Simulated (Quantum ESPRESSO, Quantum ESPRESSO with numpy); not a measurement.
**What limits the mobility in NaF (Villiaumite)**

Estimate the carrier mobilities of NaF (Villiaumite) from masses, dielectric constants, phonons and deformation potentials.

Main program and level: Quantum ESPRESSO 7.5; DFT PBEsol, scalar-relativistic, plane waves, PseudoDojo norm-conserving pseudopotentials.

**1. The starting structure**

Symmetry: Fm-3m, No. 225, cubic system. The conventional cell has a = 4.640 Å, b = 4.640 Å, c = 4.640 Å, α = 90.00°, β = 90.00°, γ = 90.00°. Nearest to Na lie 6 F at 2.32 Å. Nearest to F lie 6 Na at 2.32 Å. Farther neighbours and most contacts between anions are not listed.

**2. Ground state**

The self-consistent density of the unstrained cell, on which its band runs build.

File scf.in:

```
&CONTROL
  calculation = 'scf'
  prefix      = 'x'
  outdir      = './tmp'
  pseudo_dir  = './pseudo'
  tprnfor     = .true.
  tstress     = .true.
/
&SYSTEM
  ibrav       = 0
  nat         = 2
  ntyp        = 2
  ecutwfc     = 88.0
  occupations = 'fixed'
  nbnd        = 10
/
&ELECTRONS
  conv_thr         = 1.0d-12
  mixing_beta      = 0.7
  electron_maxstep = 100
/
ATOMIC_SPECIES
 Na     22.9898  Na.upf
 F      18.9984  F.upf
CELL_PARAMETERS angstrom
     0.000000000    2.320000000    2.320000000
     2.320000000    0.000000000    2.320000000
     2.320000000    2.320000000    0.000000000
ATOMIC_POSITIONS crystal
 Na     0.000000000   0.000000000   0.000000000
 F      0.500000000   0.500000000   0.500000000
K_POINTS automatic
 8 8 8 0 0 0
```

The run is started by

```
> OMP_NUM_THREADS=1 mpirun -n 4 pw.x -nk 4 -in scf.in > scf.out
```

What it wrote:

```text
Program PWSCF v.7.5

     This program is part of the open-source Quantum ESPRESSO suite
     for quantum simulation of materials; please cite
         "P. Giannozzi et al., J. Phys.:Condens. Matter 21 395502 (2009);
         "P. Giannozzi et al., J. Phys.:Condens. Matter 29 465901 (2017);
         "P. Giannozzi et al., J. Chem. Phys. 152 154105 (2020);
     in publications or presentations arising from this work. More details at

     Message from routine setup:
[...]
Total force =     0.000000     Total SCF correction =     0.000000

     Computing stress (Cartesian axis) and pressure

          total   stress  (Ry/bohr**3)                   (kbar)     P=       -3.65
  -0.00002484   0.00000000   0.00000000           -3.65        0.00        0.00
   0.00000000  -0.00002484   0.00000000            0.00       -3.65        0.00
   0.00000000   0.00000000  -0.00002484            0.00        0.00       -3.65

     Writing all to output data dir ./tmp/x.save/ :
     XML data file, charge density, pseudopotentials, collected wavefunctions

   JOB DONE.
[key lines of the parts left out:]
!    total energy              =    -140.60901852 Ry
convergence has been achieved in  11 iterations
```

Elapsed: 4.4 s, on 4 MPI ranks of Arm Neoverse V1, shared host; peak memory 0.08 GiB; 17 s of CPU time.

This step gave:

| Quantity | Value |
| --- | --- |
| free energy | -1913.0832 eV |
| energy per atom | -956.5416 eV |
| volume per atom | 12.49 Å³ |
| pressure | -0.365 GPa |
| gap on the ground-state mesh | 6.180 eV |

At this level the gap is 6.18 eV on the k-mesh of the self-consistent run, which can miss the band edges.

**3. Effective masses**

Central differences along 13 directions give the curvature at each extremum. Two step lengths are used, which the caption names.

File bands.in:

```
&CONTROL
  verbosity = 'high'
  calculation = 'bands'
  prefix      = 'x'
  outdir      = './tmp'
  pseudo_dir  = './pseudo'
/
&SYSTEM
  nbnd = 16
  ibrav       = 0
  nat         = 2
  ntyp        = 2
  ecutwfc     = 88.0
  occupations = 'fixed'
/
&ELECTRONS
  diago_full_acc = .true.
  diago_thr_init = 1.0d-9
  conv_thr         = 1.0d-12
  mixing_beta      = 0.7
  electron_maxstep = 100
/
ATOMIC_SPECIES
 Na     22.9898  Na.upf
 F      18.9984  F.upf
CELL_PARAMETERS angstrom
     0.000000000    2.320000000    2.320000000
     2.320000000    0.000000000    2.320000000
     2.320000000    2.320000000    0.000000000
ATOMIC_POSITIONS crystal
 Na     0.000000000   0.000000000   0.000000000
 F      0.500000000   0.500000000   0.500000000
K_POINTS crystal
 106
   0.000000000  0.000000000  0.000000000 1
   0.000000000  0.002953916  0.002953916 1
   0.002953916  0.000000000  0.002953916 1
   0.002953916  0.002953916  0.000000000 1
   0.002088734  0.002088734  0.004177468 1
  -0.002088734  0.002088734  0.000000000 1
   0.002088734  0.004177468  0.002088734 1
  -0.002088734  0.000000000  0.002088734 1
      [... 98 more points cut here ...]
```

The run is started by

```
> OMP_NUM_THREADS=1 mpirun -n 4 pw.x -nk 4 -in bands.in > bands.out
```

What it wrote:

```text
[banner, memory and clock lines left out]
Program PWSCF v.7.5

     Atomic positions and unit cell read from directory:
     ./tmp/x.save/

     Message from routine setup:
     using ibrav=0 with symmetry is DISCOURAGED, use correct ibrav instead

     G-vector sticks info

     bravais-lattice index     =            0
     lattice parameter (alat)  =       6.2001  a.u.
     unit-cell volume          =     168.5352 (a.u.)^3
     number of atoms/cell      =            2
     number of atomic types    =            2
     number of electrons       =        16.00
[...]
k = 0.0042 0.0000-0.0000 (  2397 PWs)   bands (ev):

   -45.9631 -18.1681 -18.0149 -18.0149 -18.0144   0.8126   0.8128   0.8128
[...]
k = 0.0000 0.0042-0.0000 (  2397 PWs)   bands (ev):

[...]
k =-0.0000 0.0000 0.0042 (  2397 PWs)   bands (ev):

[...]
[... levels at further points cut ...]
          k = 0.0090-0.0090-0.0090 (  2373 PWs)   bands (ev):

   -45.9631 -18.1741 -18.0149 -18.0149 -18.0082   0.8094   0.8125   0.8125
     6.9992  19.6781  19.7162  19.7162  22.3910  24.7909  24.7909  27.4424

     XML data file, pseudopotentials, collected wavefunctions
```

Wall time 8.8 s (4 MPI ranks); peak memory 0.09 GiB; 35 s of CPU time.

This step gave:

* gap: 6.180 eV
* least direct gap at the extrema: 6.180 eV

Principal masses from central differences at 0.008 and 0.03 1/Å; none where several bands meet, where no mass tensor could be fitted or where the gap at the point is too small for a parabola; 0.04 and 0.08 1/Å away from Γ, extrapolated to zero step, since the plane-wave count jumps with k. Band extrema:

```csv
band,point,k1,k2,k3,valleys in the zone,degeneracy,E - E_VBM (eV),direct gap there (eV),m1 (m_e),m2 (m_e),m3 (m_e),DOS mass of one valley (m_e),conductivity mass (m_e),non-parabolicity (1/eV)
conduction,Γ,0,0,0,1,1,6.18,6.18,0.56,0.56,0.56,0.56,0.56,-
valence,Γ,0,0,0,1,3,0,6.18,-,-,-,-,-,-
```

The refined gap is 6.180 eV, within a few meV of the value on the ground-state mesh. The valence top is threefold here, which spin–orbit coupling would split.

**4. Deformation potentials**

Levels of different cells share no zero. Differences between bands need none; single edges are taken against the potential at the nuclei and a deep semicore band.

This step: DFT PBEsol, scalar-relativistic, plane waves, PseudoDojo norm-conserving pseudopotentials (Quantum ESPRESSO with numpy post-processing).

Numbers from this step:

```yaml
bulk_modulus: 47 GPa
conduction_volume_potential: -2.273 eV, from the deepest semicore band
valence_volume_potential: 2.925 eV, from the deepest semicore band
c11: 98 GPa
c12: 21.4 GPa
c44: 27.2 GPa
shear_deformation_potential_b: 0.028 eV (Bir-Pikus, valence band at Γ)
shear_deformation_potential_d: -1.568 eV (Bir-Pikus, valence band at Γ)
effective_acoustic_potentials: 2.27, 3.47 eV, electrons and holes, as the scattering model takes them: the volume part, with a shear part where a uniaxial potential or b and d were obtained; below cubic symmetry the r.m.s. over the strain directions that were run, each counted once
volume_deformation_potential_of_the_gap: -5.198 eV, dE_gap/dlnV
pressure_coefficient_of_the_gap: 110.6 meV/GPa
```

Central differences at +-0.01; hydro per unit volume strain; trig: xy = yz = xz; mean over a degenerate set; potential at the nuclei: smooth potential under a Gaussian of 0.2 Å, mean over atoms; neither reference gives absolute potentials. Deformation, by row:

```csv
strain,band,point,kx (Å⁻¹),ky (Å⁻¹),kz (Å⁻¹),"dE/d(strain), from the electrostatic potential at the nuclei (eV)",the same from the deepest semicore band (eV),lowest branch less the mean (eV),highest branch less the mean (eV)
hydro,conduction,Γ,0,0,0,-3.723,-2.273,-,-
hydro,valence,Γ,0,0,0,1.475,2.925,0,0
zz,conduction,Γ,0,0,0,-3.719,-2.27,-,-
zz,valence,Γ,0,0,0,1.476,2.925,-0.028,0.056
trig,conduction,Γ,0,0,0,-0.011,-0.006,-,-
trig,valence,Γ,0,0,0,0.008,0.013,-5.432,2.716
```

One per cent more volume, by uniform scaling, moves the gap of 6.18 eV by -52 meV.

**5. Linear response at Γ**

The response to fields and displacements at Γ gives ε∞, the Born charges and the optical modes.

This step: DFT PBEsol, scalar-relativistic, plane waves, PseudoDojo norm-conserving pseudopotentials (Quantum ESPRESSO 7.5).

File ph.in:

```
phonons
&INPUTPH
  prefix = 'x'
  outdir = './tmp'
  fildyn = 'g.dyn'
  tr2_ph = 1.0d-16
  epsil  = .true.
/
0.000000000 0.000000000 0.000000000
```

scf.in is that of step 2.

The run is started by

```
> OMP_NUM_THREADS=1 mpirun -n 4 ph.x -nk 4 -in ph.in > ph.out
```

What it wrote:

```text
[banner, memory and clock lines left out]
Program PHONON v.7.5

     ./tmp/x.save/

     IMPORTANT: XC functional enforced from input :
     Exchange-correlation= PBESOL
                           (   1   4  10   8   0   0   0)
     Any further DFT definition will be discarded
     Please, verify this is what you really want

     G-vector sticks info

     Reading collected, re-writing distributed wavefunctions in ./tmp/

     Number and degeneracy of irreps per q-point
       N         xq(1)         xq(2)         xq(3)   N irreps
[...]
freq (    1) =       0.956102 [THz] =      31.892129 [cm-1]
     freq (    2) =       0.956102 [THz] =      31.892129 [cm-1]
     freq (    3) =       0.956102 [THz] =      31.892129 [cm-1]
     freq (    4) =       7.128955 [THz] =     237.796359 [cm-1]
     freq (    5) =       7.128955 [THz] =     237.796359 [cm-1]
     freq (    6) =       7.128955 [THz] =     237.796359 [cm-1]
 **************************************************************************

     Mode symmetry, O_h (m-3m)  point group:

     freq (   1-   3) =         31.9  [cm-1]   --> T_1u G_15  G_4- I
     freq (   4-   6) =        237.8  [cm-1]   --> T_1u G_15  G_4- I
```

The job ended after 63 s (4 MPI ranks; peak memory 0.41 GiB; 4.2 min of CPU time).

This step gave:

- Γ frequencies: 31.89, 31.89, 31.89, 237.8, 237.8, 237.8 cm⁻¹ (negative: imaginary), no sum rule, no LO-TO term
- Γ symmetry: T_1u G_15 G_4- I, T_1u G_15 G_4- I, T_1u G_15 G_4- I, T_1u G_15 G_4- I, T_1u G_15 G_4- I, T_1u G_15 G_4- I

ε∞:

```
1.89 0.00 0.00
0.00 1.89 0.00
0.00 0.00 1.89
```

Born charge (rows field, columns displacement), before the sum rule (e), principal values of the symmetric part by kind of site:

```
atom  atoms with these values    low  middle   high   mean
 Na1                        1   1.01    1.01   1.01   1.01
  F2                        1  -1.01   -1.01  -1.01  -1.01
```

In full for Na1:

```
1.01 0.00 0.00
0.00 1.01 0.00
0.00 0.00 1.01
```

Normalised displacements of the dynamical-matrix file; no sum rule. The modes at Γ (shares of kinetic energy by element, %):

```csv
mode,frequency (cm⁻¹),symmetry,Na %,F %
1,31.9,T_1u G_15 G_4- I,52,48
2,31.9,T_1u G_15 G_4- I,52,48
3,31.9,T_1u G_15 G_4- I,52,48
4,237.8,T_1u G_15 G_4- I,48,52
5,237.8,T_1u G_15 G_4- I,48,52
6,237.8,T_1u G_15 G_4- I,48,52
```

Displacements in mode 1 (31.9 cm⁻¹), the largest set to 1:
```
Na1 -0.10  0.49 -0.95
F2  -0.11  0.52 -1.00
```

Displacements in mode 4 (237.8 cm⁻¹), the largest set to 1:
```
Na1  0.03  0.74 -0.87
F2  -0.04 -0.85  1.00
```

The three lowest modes stand at up to 32 cm⁻¹ in size, where pure translations would give zero.

**6. dynmat.x**

The dynamical matrix is diagonalised with the sum rule, and the modes' dipoles give the ionic part of the static constant.

File dynmat.in:

```
&INPUT
  fildyn = 'g.dyn'
  asr    = 'simple'
  fileig = 'dynmat.eig'
  lperm  = .true.
/
```

The run is started by

```
> dynmat.x -in dynmat.in > dynmat.out
```

What it wrote:

```text
[banner, memory and clock lines left out]
Program DYNMAT v.7.5

     Reading Dynamical Matrix from file g.dyn
     ...Force constants read
     ...epsilon and Z* read
     A direction for q was not specified:TO-LO splitting will be absent

     Polarizability (A^3 units)
     multiply by 0.770511 for Clausius-Mossotti correction
         1.775781   -0.000000    0.000000
        -0.000000    1.775781   -0.000000
         0.000000   -0.000000    1.775781

     IR activities are in (D/A)^2/amu units

# mode   [cm-1]    [THz]      IR
    1     -0.00   -0.0000    0.0000
    2     -0.00   -0.0000    0.0000
    3     -0.00   -0.0000    0.0000
    4    236.09    7.0777    2.2819
    5    236.09    7.0777    2.2819
    6    236.09    7.0777    2.2819

Electronic dielectric permittivity tensor (relative, adimensional)
[...]
... with zone-center polar mode contributions
[...]
0.000000    5.389791    0.000000
         0.000000    0.000000    5.389791
```

Run time: 0.45 s. Hardware: 1 thread; peak memory 0.41 GiB.

This step gave:

| Property | Result |
| --- | --- |
| frequencies | 0, 0, 0, 236.1, 236.1, 236.1 cm⁻¹ |

Unit eigenvectors of the mass-weighted matrix after the sum rule; no LO-TO term. The modes at Γ (shares of kinetic energy by element, %):

| mode | frequency (cm⁻¹) | symmetry | Na % | F % |
| --- | --- | --- | --- | --- |
| 1 | 0.0 | T_1u G_15 G_4- I | 55 | 45 |
| 2 | 0.0 | T_1u G_15 G_4- I | 55 | 45 |
| 3 | 0.0 | T_1u G_15 G_4- I | 55 | 45 |
| 4 | 236.1 | T_1u G_15 G_4- I | 45 | 55 |
| 5 | 236.1 | T_1u G_15 G_4- I | 45 | 55 |
| 6 | 236.1 | T_1u G_15 G_4- I | 45 | 55 |

Displacements in mode 5 (236.1 cm⁻¹), the largest set to 1:
```
Na1  0.00  0.00 -0.83
F2   0.00  0.00  1.00
```

Each mode apart, no LO-TO term. Infrared lines, with heights relative to the strongest:

| position (cm⁻¹) | lines merged | label | IR intensity, relative |
| --- | --- | --- | --- |
| 236 | 3 | T_1u G_15 G_4- I | 100 |

ε₀ (ions relaxed, fixed cell):

```
5.39 0.00 0.00
0.00 5.39 0.00
0.00 0.00 5.39
```

The highest mode in this list at Γ, 236.1 cm⁻¹, has its largest share on F (55 % of the kinetic energy). The strongest infrared line lies at 236 cm⁻¹ (T_1u G_15 G_4- I).

**7. Zone-centre modes with the field of longitudinal waves**

File dynmat.in:

```
&INPUT
  fildyn = 'g.dyn'
  asr    = 'simple'
  fileig = 'dynmat.eig'
  q(1)   = 1.0
  q(2)   = 0.0
  q(3)   = 0.0
/
```

The run is started by

```
> dynmat.x -in dynmat.in > dynmat.out
```

What it wrote:

```text
[banner, memory and clock lines left out]
Program DYNMAT v.7.5

     Reading Dynamical Matrix from file g.dyn
     ...Force constants read
     ...epsilon and Z* read

     Polarizability (A^3 units)
     multiply by 0.770511 for Clausius-Mossotti correction
         1.775781   -0.000000    0.000000
        -0.000000    1.775781   -0.000000
         0.000000   -0.000000    1.775781

     IR activities are in (D/A)^2/amu units

# mode   [cm-1]    [THz]      IR
    1     -0.00   -0.0000    0.0000
    2      0.00    0.0000    0.0000
    3      0.00    0.0000    0.0000
    4    236.09    7.0777    2.2819
    5    236.09    7.0777    2.2819
    6    398.31   11.9411    2.2819
```

Wall time 0.45 s (1 thread); peak memory 0.41 GiB.

This step gave:

```
frequencies : 0, 0, 0, 236.1, 236.1, 398.3 cm⁻¹
```

**8. Polaron and mobility models**

The masses and dielectric data now enter closed formulas: Feynman's polaron for polar coupling.

This step: DFT PBEsol, scalar-relativistic, plane waves, PseudoDojo norm-conserving pseudopotentials (Quantum ESPRESSO with numpy post-processing).

Isotropic Froehlich model, one effective LO mode; binding, v, w, mass and radius near 0 K, while the mobility takes v and w at 300 K. Polarons, by row:

```csv
carrier,Froehlich alpha,alpha hw (meV),Feynman binding energy (meV),v,w,model mass v²/w² (band masses),radius (Å),Hellwarth mobility at 300 K (cm²/Vs)
electron,4.26,210,226,3.72,2.25,2.73,13.2,5.87
hole,14.2,699,1200,26.7,1.08,609,1.18,0.0889
```

Polar modes alone. Electron mobility, Hellwarth polaron against temperature:

```
temperature (K)  electron mobility, Hellwarth polaron (cm²/Vs)
            100                                            124
            150                                           25.3
            200                                           11.8
            300                                           5.87
            400                                           4.33
            500                                           3.69
            700                                           3.13
```

Polar modes alone. Table of hole mobility, Hellwarth polaron by temperature:

```
temperature (K)  hole mobility, Hellwarth polaron (cm²/Vs)
            100                                         51
            150                                        3.1
            200                                      0.632
            300                                     0.0889
            400                                     0.0266
            500                                     0.0127
            700                                    0.00666
```

Formulas: α = (e²/4πε₀ħ)(1/ε∞ − 1/ε₀)√(m/2ħω) with the density-of-states mass of one valley; Feynman's variational v and w at temperature (Ōsaka), with Hellwarth's mobility on the conductivity mass; acoustic rate ∝ D² kT g(E)/C; Brooks–Herring impurities; elastic rates added at each energy, and the polar term solved with its in-scattering on Rode's ladder of energies E ± ħω; hydrogenic level 13.6 eV · m/ε₀² on the conductivity mass.

The models took:

| Item | Value |
| --- | --- |
| masses from | DFT PBEsol, scalar-relativistic, plane waves, PseudoDojo norm-conserving pseudopotentials  |
| coupling from | DFT PBEsol, scalar-relativistic, plane waves, PseudoDojo norm-conserving pseudopotentials  |
| ε∞ | 1.894  |
| ε static | 5.39  |
| LO energy | 49.38 meV, effective (Hellwarth-Biaggio B) |
| longitudinal modulus | 89.1 GPa |
| potential reference | deepest semicore band  |
| electron DOS mass | 0.56 m_e, one valley and band |
| electron conductivity mass | 0.56 m_e |
| electron valleys or bands | 1  |
| hole DOS mass | 6.2 m_e, one valley and band |
| hole conductivity mass | 6.75 m_e |
| hole valleys or bands | 3  |

**9. Summary of results**

| Property | Result |
| --- | --- |
| electron polaron | α = 4.26, binding 226 meV, Hellwarth mobility (polar modes) 5.87 cm²/Vs at 300 K |
| hole polaron | α = 14.2, binding 1200 meV, Hellwarth mobility (polar modes) 0.0889 cm²/Vs at 300 K |

What this shows: The electron couples with intermediate strength. The hole couples strongly (α over 6): the continuum model fails near the lattice spacing, and a small polaron is likely. No relaxation-time mobility is given for the electron: its polar coupling is too strong for a scattering picture. No relaxation-time mobility is given for the hole: its polar coupling is too strong for a scattering picture. The continuum model cannot tell whether a carrier traps itself on a few atoms, as holes do in many halides and oxides. The polaron radius of the hole lies under the size of the cell, where the continuum picture fails. These are closed-form models on parabolic, isotropic bands, good for trends. They leave out intervalley, optical deformation and piezoelectric scattering, so where polar coupling is weak the mobilities can be several times too high, for holes up to ten times. Semilocal functionals usually give gaps that are too small, and light masses that are too light along with them. Without spin–orbit coupling the valence top is threefold; the coupling would split off one band and change the heavy-hole masses.

[Launcher and loader lines and one remark on files are left out of these logs.]

[Logs are printed without paths, hosts, clocks, repeated set-up lines and the standing remarks that a program may print on its own settings, such as how far it seeks lower states.]

[Hosts, paths, dates, database ids (printed as entryN), source tags and the programs' standing remarks are cut or masked in the printed files.]
